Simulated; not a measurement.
# BaCeO3 (Pm-3m): phonon inputs changed, part 2 of 3

Wanted: the effect of changed and faulty phonon settings on BaCeO3 (Pm-3m).

DFT PBEsol+U, scalar-relativistic, plane waves, PAW.

So far. Step 2 (Zone-centre response): Before it was imposed, the acoustic sum rule was missed by 2.9e-4 eV/Å² and the charge sum rule by 0.0034 e. Small misses are needed for a sound result but don't prove that mesh and cutoff are converged. The lowest optical mode is imaginary, 90.8i cm⁻¹, so the energy falls along it.

The database entry behind the starting cell is an old determination (1934), so it need not match the best structure at ambient conditions.

## (3) Phonons on a q mesh

Stability and thermal properties need the whole zone. Linear response on a 4×4×4 q mesh gives force constants as far as a supercell of that size would, and the tensors from the zone-centre run are typed in so that the long-range dipole term is interpolated apart.

File input.yaml:

```yaml
crystal:
  lattice:
    - [4.4276656135, 0.0, 0.0]
    - [0.0, 4.4276656135, 0.0]
    - [0.0, 0.0, 4.4276656135]
  atoms:
    - { symbol: Ba, position: [0.0, 0.0, 0.0] }
    - { symbol: Ce, position: [0.5, 0.5, 0.5] }
    - { symbol: O, position: [0.5, 0.5, 0.0] }
    - { symbol: O, position: [0.0, 0.5, 0.5] }
    - { symbol: O, position: [0.5, 0.0, 0.5] }
kpoints:
  mp_grid: { grid: [4, 4, 4] }
hamiltonian:
  xc: pbesol
  hubbard: { sites: [{ species: Ce, l: f, u_eff: 5.0 }] }
scf:
  occupations: { method: fixed }
  convergence: { dr2_threshold: 1.0e-10 }
output:
  eigenvalues: true
phonons:
  method: dfpt
  qmesh: [4, 4, 4]
  temperatures: { t_max: 1000, t_step: 50 }
  qpath:
    path:
      - [[0.0, 0.0, 0.0], [0.0, 0.5, 0.0], [0.5, 0.5, 0.0], [0.0, 0.0, 0.0], [0.5, 0.5, 0.5], [0.0, 0.5, 0.0]]
      - [[0.5, 0.5, 0.5], [0.5, 0.5, 0.0]]
    npoints: 10
  non_analytic_term:
    high_frequency_dielectric_tensor: [[5.0217, 0.0, 0.0], [0.0, 5.0217, 0.0], [0.0, 0.0, 5.0217]]
    born_effective_charges:
      - { species: Ba, tensor: [[2.7389, 0.0, 0.0], [0.0, 2.7389, 0.0], [0.0, 0.0, 2.7389]] }
      - { species: Ce, tensor: [[5.6118, 0.0, 0.0], [0.0, 5.6118, 0.0], [0.0, 0.0, 5.6118]] }
      - { species: O, tensor: [[-1.6895, 0.0, 0.0], [0.0, -1.6895, 0.0], [0.0, 0.0, -4.9716]] }
      - { species: O, tensor: [[-4.9716, 0.0, 0.0], [0.0, -1.6895, 0.0], [0.0, 0.0, -1.6895]] }
      - { species: O, tensor: [[-1.6895, 0.0, 0.0], [0.0, -4.9716, 0.0], [0.0, 0.0, -1.6895]] }
    source: "zone-centre run at this cell"
```

Started as:

```sh
$ dft run input.yaml --threads 8 --pin off --max-ram 14336MiB --backend cpu --events-out ev --progress --plain --runs-dir out
```

Numbers of over 12 decimals in the logs are rounded to 6 here.

The log of the run:

```text
[...]
Crystal: 5 atoms, lattice volume = 86.801 Å³
Basis set: ecut = 420 eV, 1743 PW (Γ), exchange–correlation on 60×60×60 points (8 copies of the dense FFT grid, shifted against one another)
Bands: 25, of which v1, the nominal top of the filled ones, is band 20 counted from 1 (19 counted from 0)
Symmetry: 48 space group operations
k-points: 10 of 64
[...]
SCF iter   1: F=—  HF=-14039.726533 eV  |F-HF|=—  |Δ(HF+E_count)|=         —  Δρ=1.43e-1  dr2=8.71e0  ethr=3.10e-3  ⟨swp⟩=5.4  Hψ=1205  notcnv=0  defer=22
[...]
SCF iter  14: F=-14036.045550 eV  HF=-14036.045550 eV  |F-HF|=3.64e-12  |Δ(HF+E_count)|=  2.91e-11  Δρ=5.82e-8  dr2=2.42e-12  ethr=1.00e-12  ⟨swp⟩=6.0  Hψ=1173  notcnv=0
SCF 1 converged in 14 iterations: F = -14036.045550 eV  dr2 = 2.42e-12
[...]
NSCF: frozen V_eff on 10 k-points
[...]
SCF converged after 14 iterations
Free energy (F): -14036.045550 eV
[...]
Internal energy: -14036.045550 eV  (E = F + TS)
E sigma→0 (E₀):  -14036.045550 eV
Fermi energy:    9.150916 eV
[...]
--- Band table (eV; the first three rows and the last of 10) ---
  k-point 0: bands = [... 16 lower, 7.9391, 9.1509, 9.1509, 9.1509, 12.4743, 12.6913, 12.6913, 12.6913, ... 1 higher]
  k-point 1: bands = [... 16 lower, 7.7415, 7.8888, 9.1007, 9.1007, 12.4415, 12.5158, 12.5158, 12.5674, ... 1 higher]
  k-point 2: bands = [... 16 lower, 7.5316, 7.5316, 9.0668, 9.0668, 12.3682, 12.4235, 12.4761, 12.4761, ... 1 higher]
  k-point 9: bands = [... 16 lower, 7.1296, 8.7916, 8.7916, 8.7916, 12.0321, 12.0321, 12.0321, 12.3858, ... 1 higher]
Occupation matrices written to <dir>
[...]
ASR residual: 6.925e-5 → 0.000e0 eV/Å²; symmetrization residual: 7.265e-8 eV/Å²
  ASR residual per site (eV/Å²): 1.69e-5 5.93e-5 6.92e-5 6.92e-5 6.92e-5
[...]
--- Phonons (arbitrary-q DFPT): 10 irreducible q on the 4×4×4 mesh ---
  q = [0.0000, 0.0000, 0.0000] (star 1, of the zone-centre solve; hermiticity 1.27e-8, symmetrization 1.42e-12): -90.85 -90.85 -90.85 -0.00 0.00 0.00 34.33 34.33 34.33 161.13 161.13 161.13 459.01 459.01 459.01
  q = [0.0000, 0.0000, 0.2500] (star 6, 9 solved perturbations in 168 linear systems a pass and spin channel, the states on 24 of 64 k-point pairs; hermiticity 4.53e-9, symmetrization 4.38e-13): -71.72 -71.72 25.23 25.23 78.04 79.57 91.24 91.24 123.25 156.82 156.82 270.30 458.15 458.15 653.27
[...]
sum rule: each row above includes the acoustic sum rule's correction from the zone centre's row sums; it moved no ω² by more than (1.08 cm⁻¹)²
  mesh force constants: q→R imaginary residual 1.40e-18; ASR residual 6.925e-5 → 0.000e0 eV/Å²; symmetrization residual 2.487e-14 eV/Å²
  interpolated dispersion: 63 rows × 15 modes
  density of states and harmonic sums: on the 16×16×16 q-mesh, interpolated from the force constants of a 4×4×4 supercell (with the dipole–dipole term of supplied tensors)
  largest difference from the sums on the solved wave vectors: F 1.10e-1 eV, S 1.39e-4 and C_V 3.26e-5 eV/K
  zero-point energy: 0.178826 eV/cell   skipped modes (ω ≤ 0): 593, of them read as no rigid motion or as one in doubt: 590 (3.618e0 modes/cell left out, lowest -173.09 cm⁻¹)   left out of the sums: 2.41e-1 of the cell's modes: C_V's classical limit lies that fraction below 3 k_B per atom; for a crystal, a wire or a layer, F and S can be off by more, and a phonons.interpolated_qmesh denser along its periods is the remedy for the sampling
```

Wall time 2.4 min (8 threads of AMD EPYC 7R43, shared host); peak memory 2 GiB.

Numbers from this step:

- sum-rule residual before enforcement: 6.92e-5 eV/Å²
- lowest frequency on the path: -173.1 cm⁻¹
- highest frequency on the path or at a solved wavevector: 748.8 cm⁻¹
- lowest mode on the q mesh (acoustic modes at Γ apart): -173.1 cm⁻¹

Frequencies (cm⁻¹) solved at each irreducible wavevector; negative means imaginary. Frequencies by wavevector, by row:

```
q in reciprocal lattice units  star  mode 1  mode 2  mode 3  mode 4  mode 13  mode 14  mode 15
                        0 0 0     1   -90.8   -90.8   -90.8       0      459      459      459
                     0 0 0.25     6   -71.7   -71.7    25.2    25.2    458.1    458.1    653.3
                     0 0 -0.5     3   -44.1   -44.1    24.6    24.6    457.1    457.1    664.4
                  0 0.25 0.25    12  -110.6   -67.1   -49.3    43.9    442.9    457.2    679.9
                  0 0.25 -0.5    12  -123.1   -52.4   -49.4   -10.4    437.5    456.1      696
                  0 -0.5 -0.5     3  -160.2     -80     -80    40.8    426.9    454.9    718.2
               0.25 0.25 0.25     8  -114.5    -104    -104   -17.6    440.6    440.6    701.9
               0.25 0.25 -0.5    12  -133.6  -118.5  -101.7   -32.1      433    438.2    717.7
               0.25 -0.5 -0.5     6  -166.7  -130.8  -130.8   -27.4    423.3    433.6    734.7
               -0.5 -0.5 -0.5     1  -173.1  -173.1  -173.1   -31.9    419.7    419.7    748.8
```

Symmetry leaves 10 wavevectors to solve. The lowest mode among them, the acoustic zeros apart, lies at q = (-0.5, -0.5, -0.5) and is imaginary, 173.1i cm⁻¹, so the energy falls along it.

## (4) Test: looser force threshold

The change under test: looser force threshold. Small displacements give small forces, which a loose threshold can swamp. Against the base run the input also has finite displacements, to which this key belongs, in place of linear response, in the unit cell, no typed dielectric and Born tensors and a cap on SCF iterations.

input.yaml, the sections that differ from step 3:

```yaml
scf:
  occupations: { method: fixed }
  max_iter: 50
phonons:
  method: fd
  supercell: [1, 1, 1]
  dr2_threshold: 0.0001
  amplitude: 0.002
# crystal, kpoints, hamiltonian, output: as in step 3
```

The log of the run:

```text
Warning: phonons.dr2_threshold = 1e-4 eV is looser than this run's default, which is 1e-7 eV or tighter. The error in the forces grows as the threshold's square root, so leave the key out unless less accurate forces are enough
[...]
Crystal: 5 atoms, lattice volume = 86.801 Å³
Basis set: ecut = 420 eV, 1743 PW (Γ), exchange–correlation on 60×60×60 points (8 copies of the dense FFT grid, shifted against one another)
Bands: 25, of which v1, the nominal top of the filled ones, is band 20 counted from 1 (19 counted from 0)
Symmetry: 48 space group operations
k-points: 10 of 64
[...]
SCF iter   1: F=—  HF=-14039.726533 eV  |F-HF|=—  |Δ(HF+E_count)|=         —  Δρ=1.43e-1  dr2=8.71e0  ethr=3.10e-3  ⟨swp⟩=5.4  Hψ=1205  notcnv=0  defer=22
[...]
SCF iter  10: F=-14036.045550 eV  HF=-14036.045550 eV  |F-HF|=6.01e-7  |Δ(HF+E_count)|=   3.53e-6  Δρ=2.22e-5  dr2=6.21e-7  ethr=5.88e-8  ⟨swp⟩=14.9  Hψ=2115  notcnv=0
SCF 1 converged in 10 iterations: F = -14036.045550 eV  dr2 = 6.21e-7
[...]
Symmetry: 6 space group operations
k-points: 13 of 64 (time reversal used)
[...]
iter 1 solved again at ethr=1.72e-8 eV; its pass at ethr=3.10e-3 eV (dr2=6.89e-6 eV) is discarded
[...]
SCF iter   2: F=-14036.045547 eV  HF=-14036.045550 eV  |F-HF|=2.87e-6  |Δ(HF+E_count)|=   2.88e-6  Δρ=4.42e-5  dr2=4.06e-6  ethr=1.72e-8  ⟨swp⟩=6.0  Hψ=1514  notcnv=0
SCF 2 converged in 2 iterations: F = -14036.045547 eV  dr2 = 4.06e-6
[...]
SCF iter   3: F=-14036.045524 eV  HF=-14036.045528 eV  |F-HF|=4.18e-6  |Δ(HF+E_count)|=   3.31e-6  Δρ=7.14e-5  dr2=4.53e-6  ethr=2.40e-8  ⟨swp⟩=6.3  Hψ=1683  notcnv=0
SCF 3 converged in 3 iterations: F = -14036.045524 eV  dr2 = 4.53e-6
Symmetry: 2 space group operations
k-points: 24 of 64 (time reversal used)
[...]
SCF iter   2: F=-14036.045542 eV  HF=-14036.045542 eV  |F-HF|=3.17e-7  |Δ(HF+E_count)|=   4.49e-7  Δρ=6.12e-5  dr2=1.45e-6  ethr=1.13e-8  ⟨swp⟩=4.3  Hψ=2971  notcnv=0
SCF 4 converged in 2 iterations: F = -14036.045542 eV  dr2 = 1.45e-6
SCF converged after 10 iterations
Free energy (F): -14036.045550 eV
[...]
Internal energy: -14036.045550 eV  (E = F + TS)
E sigma→0 (E₀):  -14036.045550 eV
Fermi energy:    9.150763 eV
[...]
--- Band table (eV; the first three rows and the last of 10) ---
  k-point 0: bands = [... 16 lower, 7.9392, 9.1508, 9.1508, 9.1508, 12.4735, 12.6905, 12.6905, 12.6905, ... 1 higher]
  k-point 1: bands = [... 16 lower, 7.7415, 7.8888, 9.1005, 9.1005, 12.4407, 12.5151, 12.5151, 12.5667, ... 1 higher]
  k-point 2: bands = [... 16 lower, 7.5316, 7.5316, 9.0667, 9.0667, 12.3675, 12.4228, 12.4753, 12.4753, ... 1 higher]
  k-point 9: bands = [... 16 lower, 7.1295, 8.7917, 8.7917, 8.7917, 12.0314, 12.0314, 12.0314, 12.3850, ... 1 higher]
Occupation matrices written to <dir>
--- Phonons: 3 displaced members + reference (amplitude 0.002 Å, Σ member SCF iterations 7) ---
  symmetry images taken by strict's conditions (phonons.symmetry_images: auto; settled by no image being taken that strict refuses)
  ASR residual: 5.699e-1 → 0.000e0 eV/Å²; symmetrization residual: 4.439e-1 eV/Å²
  largest component of a force at the reference: 2.6e-29 eV/Å
  ASR residual per site (eV/Å²): 5.70e-1 4.28e-1 9.44e-2 9.44e-2 9.44e-2
[...]
```

Run time: 2.1 s. Hardware: 8 threads; peak memory 0.54 GiB; 11 s of CPU time.

The run finished. A setting was moved off its sound value on purpose, so it serves as a test and not as the result.

The fault put into the input: a force threshold too loose for the displacement.

(Continued in part 3 of 3.)

[Logs are printed without paths, hosts, clocks, repeated set-up lines and the standing remarks that a program may print on its own settings, such as how far it seeks lower states.]

[Hosts, paths, dates, database ids (printed as entryN), source tags and the programs' standing remarks are cut or masked in the printed files.]
